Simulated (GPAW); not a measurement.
Consider AlP (F-43m).

```xyz
2
Lattice="0.0000 2.7255 2.7255 2.7255 0.0000 2.7255 2.7255 2.7255 0.0000" Properties=species:S:1:pos:R:3 pbc="T T T"
P     4.0882    4.0882    4.0882
Al    0.0000    0.0000    0.0000
```

Absorber: atom 1, with 4 Al at 2.36 Å (tetrahedral, site symmetry -43m). Method: GPAW, LDA, full core hole (charged cell), 8-atom cell with 5.5 Å between holes, 5×5×5 k points, dipole transitions, Gaussian full width 0.9 eV up to 4 eV, rising linearly to 3.5 eV at 25 eV.

The database entry behind the starting cell differs from later determinations by our own check (0.1 to 0.3 % short, probably kX units), so it need not match the best structure at ambient conditions.

Q: Where do the maxima of the P K edge fall?

Main maxima up to 24 eV above the zero (height): 1.8 eV (1.16), 3.6 eV (1.66), 5.3 eV (1.42), 7.1 eV (1.37), 12.4 eV (1.11) and 18.0 eV (0.92). A K edge sees empty p states on the absorber. The total-energy difference plus the lowest empty eigenvalue puts the zero at 2146.41 eV. One term is added: -15.84 eV, since the hole is spin-paired here and a spin-polarised one costs that much less in the free atom (computed apart). The photon energy is then 2130.57 eV. The functional and the charged cell's background leave an error in such absolute values: in the free atom LDA prices this hole 8.5 eV below PBE (computed apart), and PBE is itself good to a few eV.

The P K spectrum (energy from the lowest empty level; intensity scaled to a mean of 1 over the first 20 eV):

| E (eV) | intensity |
| --- | --- |
| -2.0 | 0.00 |
| -1.4 | 0.00 |
| -0.8 | 0.00 |
| -0.2 | 0.01 |
| 0.4 | 0.11 |
| 1.0 | 0.48 |
| 1.6 | 1.13 |
| 2.2 | 1.07 |
| 2.8 | 1.03 |
| 3.4 | 1.58 |
| 4.0 | 1.44 |
| 4.6 | 1.23 |
| 5.2 | 1.42 |
| 5.8 | 1.36 |
| 6.4 | 1.29 |
| 7.0 | 1.37 |
| 7.6 | 1.27 |
| 8.2 | 1.00 |
| 8.8 | 0.90 |
| 9.4 | 0.89 |
| 10.0 | 0.82 |
| 10.6 | 0.76 |
| 11.2 | 0.88 |
| 11.8 | 1.05 |
| 12.4 | 1.11 |
| 13.0 | 1.05 |
| 13.6 | 0.96 |
| 14.2 | 0.89 |
| 14.8 | 0.89 |
| 15.4 | 0.91 |
| 16.0 | 0.91 |
| 16.6 | 0.90 |
| 17.2 | 0.91 |
| 17.8 | 0.92 |
| 18.4 | 0.91 |
| 19.0 | 0.87 |
| 19.6 | 0.81 |
| 20.2 | 0.75 |
| 20.8 | 0.69 |
| 21.4 | 0.64 |
| 22.0 | 0.61 |
| 22.6 | 0.63 |
| 23.2 | 0.70 |
| 23.8 | 0.79 |
| 24.4 | 0.89 |
| 25.0 | 0.96 |
| 25.6 | 0.98 |
| 26.2 | 0.96 |
| 26.8 | 0.93 |
| 27.4 | 0.90 |
| 28.0 | 0.87 |
| 28.6 | 0.83 |
| 29.2 | 0.77 |

The holes are only 5.5 Å apart, so the shape is probably not converged with cell size; no larger cell was run here. The mesh is coarse (0.23 Å⁻¹ between points), so small maxima may be mesh ripples. The structure is a published determination, not relaxed.

Run times and hardware (GPAW, LDA, AlP, cutoff 430 eV), all on 4 MPI ranks of Intel Xeon Platinum 8559C (Emerald Rapids), shared host:

| run | atoms | k-mesh | spectrum's k-mesh | empty bands | core hole | wall time |
| --- | --- | --- | --- | --- | --- | --- |
| SCF | 2 | 8×8×8 | – | – | – | 3.9 s |
| core-level spectrum | 8 | 3×3×3 | 5×5×5 | 99 | FCH | 22 s |

[Banner, clock and machine lines of the logs are left out without a mark of their own.]

[Logs are printed without paths, hosts, clocks, repeated set-up lines and the standing remarks that a program may print on its own settings, such as how far it seeks lower states.]

[Hosts, paths, dates, database ids (printed as entryN), source tags and the programs' standing remarks are cut or masked in the printed files.]

[Lists of maxima count a maximum above −3 eV only where it reaches 4 % of the highest in the window and stands out from its surroundings by 2 % of it (1.5 % where it reaches 55 %); shoulders and weaker maxima are passed over, and of the rest the first, up to two pre-edge ones and the few strongest are named.]
